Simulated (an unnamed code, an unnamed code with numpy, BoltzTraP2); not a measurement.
# Band extrema and thermoelectric coefficients of SiC (Moissanite 6H), part 3 of 4

Wanted: the gap, valleys, effective masses and constant-relaxation-time transport of SiC (Moissanite 6H).

unnamed code; DFT PBEsol, scalar-relativistic, plane waves, PAW.

So far, gap on the ground-state mesh (eV): step 2 (a first look on a coarse mesh) 1.91; step 3 (relaxing the atoms, k-mesh 12×12×2, smearing width 0.02 eV) 1.93.

The database entry behind the starting cell differs from later determinations by our own check (an axis about 0.5 % long against later determinations), so it need not match the best structure at ambient conditions.

### Step 5. Locating the extrema

An extremum need not lie on a mesh point. Small steps around each candidate give slope and curvature, and a Newton step moves towards the true extremum.

Input file input.yaml:

```yaml
crystal:
  lattice:
    - [3.0950002167, 0.0, 0.0]
    - [-1.5475001083, 2.6803488124, 0.0]
    - [0.0, 0.0, 15.17]
  atoms:
    - { symbol: Si, position: [0.0, 0.0, 0.1250583494] }
    - { symbol: Si, position: [0.0, 0.0, 0.6250583494] }
    - { symbol: Si, position: [0.3333333333, 0.6666666667, 0.2918384344] }
    - { symbol: Si, position: [0.6666666667, 0.3333333333, 0.7918384344] }
    - { symbol: Si, position: [0.3333333333, 0.6666666667, 0.9583279452] }
    - { symbol: Si, position: [0.6666666667, 0.3333333333, 0.4583279452] }
    - { symbol: C, position: [0.0, 0.0, -0.0003377884] }
    - { symbol: C, position: [0.0, 0.0, 0.4996622116] }
    - { symbol: C, position: [0.3333333333, 0.6666666667, 0.1668127793] }
    - { symbol: C, position: [0.6666666667, 0.3333333333, 0.6668127793] }
    - { symbol: C, position: [0.3333333333, 0.6666666667, 0.83330028] }
    - { symbol: C, position: [0.6666666667, 0.3333333333, 0.33330028] }
kpoints:
  mp_grid: { grid: [12, 12, 2] }
hamiltonian:
  xc: pbesol
scf:
  occupations: { method: gaussian, width: 0.01 }
  n_extra_bands: 18
output:
  eigenvalues: true
  eigenstates:
    kpoints:
      - [0.0, -0.5, 0.25]
      - [0.025502639, -0.512751319, 0.25]
      - [0.0, -0.477914067, 0.25]
      - [0.0, -0.5, 0.375]
      - [0.018033089, -0.493399431, 0.25]
      - [0.018033089, -0.524633657, 0.25]
      - [0.018033089, -0.509016544, 0.338388348]
      - [0.018033089, -0.509016544, 0.161611652]
      - [0.0, -0.484382887, 0.338388348]
      - [0.0, -0.484382887, 0.161611652]
      - [-0.025502639, -0.487248681, 0.25]
      - [0.0, -0.522085933, 0.25]
      - [0.0, -0.5, 0.125]
      - [-0.018033089, -0.506600569, 0.25]
      - [-0.018033089, -0.475366343, 0.25]
      - [-0.018033089, -0.490983456, 0.161611652]
      - [-0.018033089, -0.490983456, 0.338388348]
      - [0.0, -0.515617113, 0.161611652]
      - [0.0, -0.515617113, 0.338388348]
checkpoint:
  read: start.run
  write: ck
  compress: false
  write_wavefunctions: false
  write_every: 100000
```

Command:

```bash
> dft run input.yaml --threads 4 --pin off --max-ram 16384MiB --backend cpu --events-out ev --progress --plain --runs-dir out
```

Numbers of over 12 decimals in the logs are rounded to 6 here.

What it wrote:

```text
[...]
Crystal: 12 atoms, lattice volume = 125.845 Å³
Basis set: ecut = 420 eV, 2451 PW (Γ)
Bands: 42, of which v1, the nominal top of the filled ones, is band 24 counted from 1 (23 counted from 0)
Symmetry: 12 space group operations
[...]
k-points: 38 of 288
[...]
SCF iter   6: F=-5212.233322 eV  HF=-5212.233322 eV  |F-HF|=1.82e-12  |Δ(HF+E_count)|=  1.82e-12  Δρ=4.41e-9  dr2=7.93e-15  ethr=1.00e-12  ⟨swp⟩=1.0  Hψ=3344  notcnv=0
SCF 1 converged in 6 iterations: F = -5212.233322 eV  dr2 = 7.93e-15
[...]
SCF converged after 6 iterations
Free energy (F): -5212.233322 eV
[...]
Internal energy: -5212.233322 eV  (E = F + TS)
E sigma→0 (E₀):  -5212.233322 eV
Fermi energy:    10.253579 eV
[...]
--- Band table (eV; the first three rows and the last of 38) ---
  k-point 0: bands = [... 20 lower, 8.9857, 9.2646, 9.2899, 9.2899, 14.2705, 14.4414, 14.8466, 15.3576, ... 14 higher]
  k-point 1: bands = [... 20 lower, 9.1935, 9.1935, 9.1935, 9.1935, 14.3373, 14.3373, 15.0794, 15.0794, ... 14 higher]
  k-point 2: bands = [... 20 lower, 8.8422, 8.8745, 9.1862, 9.2425, 14.5898, 14.7846, 15.0304, 15.4909, ... 14 higher]
  k-point 37: bands = [... 20 lower, 6.6595, 6.6595, 7.0353, 7.0353, 12.8483, 12.8483, 13.5214, 13.5214, ... 14 higher]
```

It took 6.7 s on 4 threads of Arm Neoverse V2, shared host; peak memory 0.47 GiB.

### Step 6. Locating the extrema

input.yaml, the sections that differ from step 5:

```yaml
output:
  eigenvalues: true
  eigenstates:
    kpoints:
      - [0.0, -0.5, 0.223791148]
      - [0.00850088, -0.50425044, 0.223791148]
      - [0.0, -0.492638022, 0.223791148]
      - [0.0, -0.5, 0.265457814]
      - [0.00601103, -0.49779981, 0.223791148]
      - [0.00601103, -0.508211219, 0.223791148]
      - [0.00601103, -0.503005515, 0.25325393]
      - [0.00601103, -0.503005515, 0.194328365]
      - [0.0, -0.494794296, 0.25325393]
      - [0.0, -0.494794296, 0.194328365]
      - [-0.00850088, -0.49574956, 0.223791148]
      - [0.0, -0.507361978, 0.223791148]
      - [0.0, -0.5, 0.182124481]
      - [-0.00601103, -0.50220019, 0.223791148]
      - [-0.00601103, -0.491788781, 0.223791148]
      - [-0.00601103, -0.496994485, 0.194328365]
      - [-0.00601103, -0.496994485, 0.25325393]
      - [0.0, -0.505205704, 0.194328365]
      - [0.0, -0.505205704, 0.25325393]
# crystal, kpoints, hamiltonian, scf, checkpoint: as in step 5
```

What it wrote:

```text
[...]
Crystal: 12 atoms, lattice volume = 125.845 Å³
Basis set: ecut = 420 eV, 2451 PW (Γ)
Bands: 42, of which v1, the nominal top of the filled ones, is band 24 counted from 1 (23 counted from 0)
Symmetry: 12 space group operations
[...]
k-points: 38 of 288
[...]
--- Band table (eV; the first three rows and the last of 38) ---
  k-point 0: bands = [... 20 lower, 8.9857, 9.2646, 9.2899, 9.2899, 14.2705, 14.4414, 14.8466, 15.3576, ... 14 higher]
  k-point 1: bands = [... 20 lower, 9.1935, 9.1935, 9.1935, 9.1935, 14.3373, 14.3373, 15.0794, 15.0794, ... 14 higher]
  k-point 2: bands = [... 20 lower, 8.8422, 8.8745, 9.1862, 9.2425, 14.5898, 14.7846, 15.0304, 15.4909, ... 14 higher]
  k-point 37: bands = [... 20 lower, 6.6595, 6.6595, 7.0353, 7.0353, 12.8483, 12.8483, 13.5214, 13.5214, ... 14 higher]
[key lines of the parts left out:]
SCF converged after 6 iterations
Free energy (F): -5212.233322 eV
Fermi energy:    10.253579 eV
```

The job ended after 6.2 s (4 threads; peak memory 0.48 GiB; 24 s of CPU time).

### Step 7. Curvature at the band edges

Central differences along 13 directions give the curvature at each extremum. Two step lengths are used, which the caption names.

input.yaml, the sections that differ from step 6:

```yaml
output:
  eigenvalues: true
  eigenstates:
    kpoints:
      - [0.0, -0.5, 0.241761712]
      - [0.003940677, -0.501970338, 0.241761712]
      - [0.0, -0.496587274, 0.241761712]
      - [0.0, -0.5, 0.261076756]
      - [0.002786479, -0.498980078, 0.241761712]
      - [0.002786479, -0.503806401, 0.241761712]
      - [0.002786479, -0.50139324, 0.25541951]
      - [0.002786479, -0.50139324, 0.228103913]
      [... 98 more points cut here ...]
# crystal, kpoints, hamiltonian, scf, checkpoint: as in step 6
```

What it wrote:

```text
[...]
Crystal: 12 atoms, lattice volume = 125.845 Å³
Basis set: ecut = 420 eV, 2451 PW (Γ)
Bands: 42, of which v1, the nominal top of the filled ones, is band 24 counted from 1 (23 counted from 0)
Symmetry: 12 space group operations
[...]
k-points: 38 of 288
[...]
SCF iter   6: F=-5212.233322 eV  HF=-5212.233322 eV  |F-HF|=1.82e-12  |Δ(HF+E_count)|=  1.82e-12  Δρ=4.41e-9  dr2=7.93e-15  ethr=1.00e-12  ⟨swp⟩=1.0  Hψ=3344  notcnv=0
SCF 1 converged in 6 iterations: F = -5212.233322 eV  dr2 = 7.93e-15
[...]
SCF converged after 6 iterations
Free energy (F): -5212.233322 eV
[...]
Internal energy: -5212.233322 eV  (E = F + TS)
E sigma→0 (E₀):  -5212.233322 eV
Fermi energy:    10.253579 eV
[...]
--- Band table (eV; the first three rows and the last of 38) ---
  k-point 0: bands = [... 20 lower, 8.9857, 9.2646, 9.2899, 9.2899, 14.2705, 14.4414, 14.8466, 15.3576, ... 14 higher]
  k-point 1: bands = [... 20 lower, 9.1935, 9.1935, 9.1935, 9.1935, 14.3373, 14.3373, 15.0794, 15.0794, ... 14 higher]
  k-point 2: bands = [... 20 lower, 8.8422, 8.8745, 9.1862, 9.2425, 14.5898, 14.7846, 15.0304, 15.4909, ... 14 higher]
  k-point 37: bands = [... 20 lower, 6.6595, 6.6595, 7.0353, 7.0353, 12.8483, 12.8483, 13.5214, 13.5214, ... 14 higher]
```

The job ended after 15 s (4 threads; peak memory 0.57 GiB).

This step gave:

```yaml
gap: 1.919 eV
least_direct_gap_at_the_extrema: 3.068 eV
```

Principal masses from central differences at 0.008 and 0.03 1/Å; none where several bands meet, where no mass tensor could be fitted or where the gap at the point is too small for a parabola. Band extrema:

| band | point | k1 | k2 | k3 | valleys in the zone | degeneracy | E - E_VBM (eV) | direct gap there (eV) | m1 (m_e) | m2 (m_e) | m3 (m_e) | DOS mass of one valley (m_e) | conductivity mass (m_e) | non-parabolicity (1/eV) |
| --- | --- | --- | --- | --- | --- | --- | --- | --- | --- | --- | --- | --- | --- | --- |
| conduction | (0,-0.5,0.24) | 0 | -0.5 | 0.2418 | 6 | 1 | 1.919 | 3.068 | 0.234 | 0.743 | 1.47 | 0.635 | 0.476 | - |
| valence | Γ | 0 | 0 | 0 | 1 | 2 | 0 | 4.981 | - | - | - | - | - | - |

Cartesian directions of the cell; blank where a level close by bends the branch within the step. Directional masses, by row:

| band | point | branch from the edge | offset from the edge (eV) | m along 100 (m_e) | m along 010 (m_e) | m along 001 (m_e) | m along 110 (m_e) | m along 101 (m_e) | m along 011 (m_e) | m along 111 (m_e) |
| --- | --- | --- | --- | --- | --- | --- | --- | --- | --- | --- |
| conduction | (0,-0.5,0.24) | 1 | 0 | 0.234 | 0.742 | 1.47 | 0.355 | 0.403 | 0.985 | 0.477 |
| valence | Γ | 1 | 0 | - | - | 1.69 | - | - | - | - |
| valence | Γ | 2 | 0 | 0.302 | 0.302 | 1.69 | 0.302 | 0.511 | 0.511 | 0.416 |
| valence | Γ | 3 | 0.0253 | 1.42 | 1.42 | 0.201 | 1.44 | 0.352 | 0.352 | 0.471 |

The refined gap is 1.919 eV, 8 meV under the value on the ground-state mesh, which misses an extremum.

### Step 8. Transport from the interpolated bands

Boltzmann transport with one relaxation time: doping only moves the chemical potential, and τ drops out of the Seebeck and Hall coefficients.

This step: DFT PBEsol, scalar-relativistic, plane waves, PAW (unnamed code with numpy post-processing).

Numbers from this step:

| Quantity | Value |
| --- | --- |
| hole density-of-states mass at 300 K | 2.72 m_e, all valleys |
| electron density-of-states mass at 300 K | 1.93 m_e, all valleys; rough where light |
| gap used | 1.919 eV |

Rigid bands, constant relaxation time; rows that the mesh does not resolve are left out; y agrees with x. Transport, by row, the first 40 of 48 rows:

| T (K) | doping (cm^-3, + holes) | mu - E_VBM (eV) | S x (uV/K) | S z (uV/K) | sigma/tau x (1/(Ω m s)) | sigma/tau z (1/(Ω m s)) | kappa_e/tau x (W/(m K s)) | kappa_e/tau z (W/(m K s)) | S² sigma/tau x (W/(m K² s)) | S² sigma/tau z (W/(m K² s)) | R_H, B along z (cm³/C) | Lorenz number (1e-8 V²/K²) | conductivity mass (m_e) | minority/majority carriers | mean S with tau ~ 1/DOS (uV/K) |
| --- | --- | --- | --- | --- | --- | --- | --- | --- | --- | --- | --- | --- | --- | --- | --- |
| 300 | -1.00e21 | 2.135 | -45.9 | -16.9 | 7.62e19 | 1.04e19 | 5.25e14 | 6.90e13 | 1.60e11 | 2.94e9 | -0.00476 | 2.29 | 0.52 | 1.50e-37 | -33.3 |
| 300 | -3.00e20 | 2.005 | -98.8 | -95.1 | 2.33e19 | 4.30e18 | 1.47e14 | 2.41e13 | 2.27e11 | 3.88e10 | -0.0158 | 2.09 | 0.498 | 7.70e-35 | -76.3 |
| 300 | -1.00e20 | 1.946 | -175 | -169.5 | 7.77e18 | 1.45e18 | 4.44e13 | 8.31e12 | 2.38e11 | 4.16e10 | -0.0467 | 1.9 | 0.497 | 2.30e-33 | -145.7 |
| 300 | -3.00e19 | 1.903 | -271.8 | -259.9 | 2.33e18 | 4.53e17 | 1.27e13 | 2.51e12 | 1.72e11 | 3.06e10 | -0.155 | 1.81 | 0.496 | 4.00e-32 | -237.1 |
| 300 | -1.00e19 | 1.872 | -364.4 | -350.1 | 7.76e17 | 1.54e17 | 4.15e12 | 8.38e11 | 1.03e11 | 1.89e10 | -0.462 | 1.78 | 0.496 | 4.10e-31 | -328 |
| 300 | -3.00e18 | 1.839 | -467.4 | -452.3 | 2.33e17 | 4.66e16 | 1.24e12 | 2.51e11 | 5.09e10 | 9.53e9 | -1.54 | 1.77 | 0.495 | 4.70e-30 | -430.4 |
| 300 | -1.00e18 | 1.811 | -561.9 | -546.5 | 7.76e16 | 1.56e16 | 4.11e11 | 8.37e10 | 2.45e10 | 4.65e9 | -4.62 | 1.77 | 0.495 | 4.30e-29 | -524.6 |
| 300 | -1.00e17 | 1.751 | -760.2 | -744.7 | 7.76e15 | 1.56e15 | 4.11e10 | 8.37e9 | 4.48e9 | 8.64e8 | -46.2 | 1.77 | 0.495 | 4.30e-27 | -722.9 |
| 300 | 1.00e17 | 0.1816 | 792.9 | 787.5 | 2.14e15 | 2.62e15 | 1.18e10 | 1.17e10 | 1.35e9 | 1.62e9 | 67 | 1.71 | 1.22 | 4.30e-27 | 750.2 |
| 300 | 1.00e18 | 0.122 | 594.5 | 589.1 | 2.14e16 | 2.62e16 | 1.18e11 | 1.17e11 | 7.58e9 | 9.09e9 | 6.7 | 1.71 | 1.22 | 4.30e-29 | 551.7 |
| 300 | 3.00e18 | 0.0934 | 499.9 | 494.4 | 6.44e16 | 7.86e16 | 3.56e11 | 3.51e11 | 1.61e10 | 1.92e10 | 2.23 | 1.71 | 1.22 | 4.70e-30 | 457 |
| 300 | 1.00e19 | 0.0614 | 396.4 | 390.5 | 2.15e17 | 2.63e17 | 1.20e12 | 1.18e12 | 3.38e10 | 4.01e10 | 0.667 | 1.72 | 1.22 | 4.10e-31 | 353 |
| 300 | 3.00e19 | 0.0306 | 302.7 | 295.6 | 6.50e17 | 7.96e17 | 3.68e12 | 3.61e12 | 5.95e10 | 6.95e10 | 0.22 | 1.74 | 1.21 | 4.20e-32 | 257.9 |
| 300 | 1.00e20 | -0.0088 | 203.4 | 192.1 | 2.19e18 | 2.69e18 | 1.30e13 | 1.27e13 | 9.08e10 | 9.92e10 | 0.0637 | 1.83 | 1.19 | 2.70e-33 | 154.2 |
| 300 | 3.00e20 | -0.0589 | 126.8 | 105.1 | 6.52e18 | 7.60e18 | 4.22e13 | 4.02e13 | 1.05e11 | 8.39e10 | 0.0194 | 2.01 | 1.23 | 1.30e-34 | 70.5 |
| 300 | 1.00e21 | -0.1456 | 71.9 | 43.5 | 2.00e19 | 1.74e19 | 1.40e14 | 1.15e14 | 1.03e11 | 3.29e10 | 0.00619 | 2.29 | 1.47 | 1.40e-36 | 32.8 |
| 600 | -1.00e21 | 2.128 | -83.6 | -48.1 | 7.53e19 | 9.58e18 | 9.29e14 | 1.11e14 | 5.25e11 | 2.21e10 | -0.00477 | 2.05 | 0.528 | 3.70e-19 | -65.7 |
| 600 | -3.00e20 | 1.985 | -163.8 | -139.6 | 2.31e19 | 3.84e18 | 2.62e14 | 3.33e13 | 6.18e11 | 7.49e10 | -0.0158 | 1.86 | 0.508 | 2.00e-17 | -133 |
| 600 | -1.00e20 | 1.904 | -250.7 | -231.1 | 7.72e18 | 1.34e18 | 8.31e13 | 1.12e13 | 4.85e11 | 7.19e10 | -0.0472 | 1.76 | 0.504 | 2.80e-16 | -216.9 |
| 600 | -3.00e19 | 1.833 | -351.8 | -332.9 | 2.32e18 | 4.11e17 | 2.44e13 | 3.38e12 | 2.87e11 | 4.55e10 | -0.157 | 1.72 | 0.503 | 3.70e-15 | -316.4 |
| 600 | -1.00e19 | 1.774 | -445.7 | -426.9 | 7.73e17 | 1.38e17 | 8.08e12 | 1.13e12 | 1.54e11 | 2.51e10 | -0.471 | 1.71 | 0.502 | 3.50e-14 | -409.9 |
| 600 | -3.00e18 | 1.711 | -549.2 | -530.4 | 2.32e17 | 4.14e16 | 2.42e12 | 3.39e11 | 6.99e10 | 1.16e10 | -1.57 | 1.71 | 0.502 | 3.90e-13 | -513.2 |
| 600 | -1.00e18 | 1.654 | -643.8 | -624.9 | 7.73e16 | 1.38e16 | 8.06e11 | 1.13e11 | 3.20e10 | 5.39e9 | -4.7 | 1.71 | 0.502 | 3.60e-12 | -607.7 |
| 600 | -1.00e17 | 1.535 | -842.2 | -823.3 | 7.73e15 | 1.38e15 | 8.06e10 | 1.13e10 | 5.48e9 | 9.36e8 | -47 | 1.71 | 0.502 | 3.60e-10 | -806.1 |
| 600 | 1.00e17 | 0.4101 | 889 | 858.4 | 2.11e15 | 2.22e15 | 2.51e10 | 1.99e10 | 1.67e9 | 1.63e9 | 62.9 | 1.81 | 1.31 | 3.60e-10 | 822.5 |
| 600 | 1.00e18 | 0.291 | 690.7 | 660 | 2.11e16 | 2.22e16 | 2.51e11 | 1.99e11 | 1.01e10 | 9.66e9 | 6.29 | 1.82 | 1.31 | 3.60e-12 | 624.1 |
| 600 | 3.00e18 | 0.234 | 596.1 | 565.4 | 6.32e16 | 6.65e16 | 7.53e11 | 5.96e11 | 2.25e10 | 2.13e10 | 2.1 | 1.82 | 1.31 | 3.90e-13 | 529.5 |
| 600 | 1.00e19 | 0.1712 | 492.6 | 461.8 | 2.11e17 | 2.21e17 | 2.51e12 | 1.99e12 | 5.11e10 | 4.72e10 | 0.629 | 1.82 | 1.32 | 3.50e-14 | 426 |
| 600 | 3.00e19 | 0.1129 | 398.7 | 367.5 | 6.32e17 | 6.60e17 | 7.57e12 | 5.99e12 | 1.00e11 | 8.91e10 | 0.209 | 1.83 | 1.32 | 3.80e-15 | 331.9 |
| 600 | 1.00e20 | 0.0456 | 297.9 | 265.4 | 2.10e18 | 2.15e18 | 2.55e13 | 2.02e13 | 1.86e11 | 1.52e11 | 0.0624 | 1.87 | 1.33 | 3.10e-16 | 230.7 |
| 600 | 3.00e20 | -0.0251 | 211.5 | 176.6 | 6.23e18 | 6.03e18 | 7.77e13 | 6.19e13 | 2.79e11 | 1.88e11 | 0.0207 | 1.96 | 1.37 | 2.60e-17 | 145.2 |
| 600 | 1.00e21 | -0.1296 | 131.9 | 99.2 | 2.01e19 | 1.59e19 | 2.63e14 | 2.07e14 | 3.50e11 | 1.57e11 | 0.00659 | 2.18 | 1.51 | 1.00e-18 | 80.2 |
| 900 | -1.00e21 | 2.116 | -113 | -78.8 | 7.40e19 | 8.84e18 | 1.25e15 | 1.47e14 | 9.45e11 | 5.50e10 | -0.0048 | 1.87 | 0.539 | 7.20e-13 | -93.8 |
| 900 | -3.00e20 | 1.952 | -204.4 | -171.8 | 2.27e19 | 3.36e18 | 3.55e14 | 4.17e13 | 9.50e11 | 9.92e10 | -0.0159 | 1.71 | 0.52 | 2.00e-11 | -174.8 |
| 900 | -1.00e20 | 1.846 | -295.1 | -265 | 7.61e18 | 1.19e18 | 1.16e14 | 1.37e13 | 6.63e11 | 8.33e10 | -0.0475 | 1.66 | 0.515 | 2.40e-10 | -262.6 |
| 900 | -3.00e19 | 1.745 | -397.5 | -368.2 | 2.29e18 | 3.63e17 | 3.43e13 | 4.08e12 | 3.62e11 | 4.92e10 | -0.158 | 1.63 | 0.514 | 2.90e-9 | -363.9 |
| 900 | -1.00e19 | 1.658 | -491.8 | -462.7 | 7.63e17 | 1.22e17 | 1.14e13 | 1.36e12 | 1.85e11 | 2.60e10 | -0.474 | 1.63 | 0.513 | 2.60e-8 | -457.8 |
| 900 | -3.00e18 | 1.564 | -595.4 | -566.4 | 2.29e17 | 3.65e16 | 3.41e12 | 4.08e11 | 8.12e10 | 1.17e10 | -1.58 | 1.63 | 0.513 | 3.00e-7 | -561.3 |
| 900 | -1.00e18 | 1.478 | -690 | -661.1 | 7.63e16 | 1.22e16 | 1.14e12 | 1.36e11 | 3.63e10 | 5.32e9 | -4.74 | 1.63 | 0.513 | 2.70e-6 | -655.9 |
| 900 | -1.00e17 | 1.3 | -888.2 | -858.5 | 7.63e15 | 1.22e15 | 1.17e11 | 1.63e10 | 6.02e9 | 8.98e8 | -47.4 | 1.69 | 0.513 | 2.70e-4 | -854.2 |

Mean of the diagonal. The Seebeck coefficient by p-type doping:

| p-type doping (cm^-3) | 300 K (μV/K) | 600 K (μV/K) | 900 K (μV/K) |
| --- | --- | --- | --- |
| 1.0e17 | 791 | 879 | 936 |
| 1.0e18 | 593 | 680 | 740 |
| 3.0e18 | 498 | 586 | 645 |
| 1.0e19 | 394 | 482 | 542 |
| 3.0e19 | 300 | 388 | 447 |
| 1.0e20 | 200 | 287 | 345 |
| 3.0e20 | 120 | 200 | 255 |
| 1.0e21 | 62.4 | 121 | 167 |

Table of density of states by energy, zero at the valence-band maximum; read off at these points:

| energy (eV) | density of states (states/eV/cell) |
| --- | --- |
| -1.40 | 6.68 |
| -1.32 | 7.01 |
| -1.20 | 5.94 |
| -1.00 | 4.07 |
| -0.80 | 3.57 |
| -0.60 | 2.69 |
| -0.40 | 2.09 |
| -0.20 | 1.76 |
| 0.00 | 0.275 |
| 0.20 | 0 |
| 0.40 | 0 |
| 0.60 | 0 |
| 0.80 | 0 |
| 1.00 | 0 |
| 1.20 | 0 |
| 1.40 | 0 |
| 1.60 | 0 |
| 1.80 | 0 |
| 2.00 | 0.52 |
| 2.20 | 0.858 |
| 2.40 | 0.908 |
| 2.60 | 1.11 |
| 2.80 | 1.13 |
| 3.00 | 1.5 |
| 3.20 | 1.89 |
| 3.40 | 2.44 |

Settings: bands on 18×18×4 points, 760 star functions (5 a point), sums on 125×125×20; no shift of the gap.

The thermal density-of-states mass of electrons, 1.9 mₑ, agrees with 2.1 mₑ from the curvature and the valley count.

(Part 3 of 4 ends here.)

[Launcher and loader lines and one remark on files are left out of these logs.]

[Logs are printed without paths, hosts, clocks, repeated set-up lines and the standing remarks that a program may print on its own settings, such as how far it seeks lower states.]

[Hosts, paths, dates, database ids (printed as entryN), source tags and the programs' standing remarks are cut or masked in the printed files.]
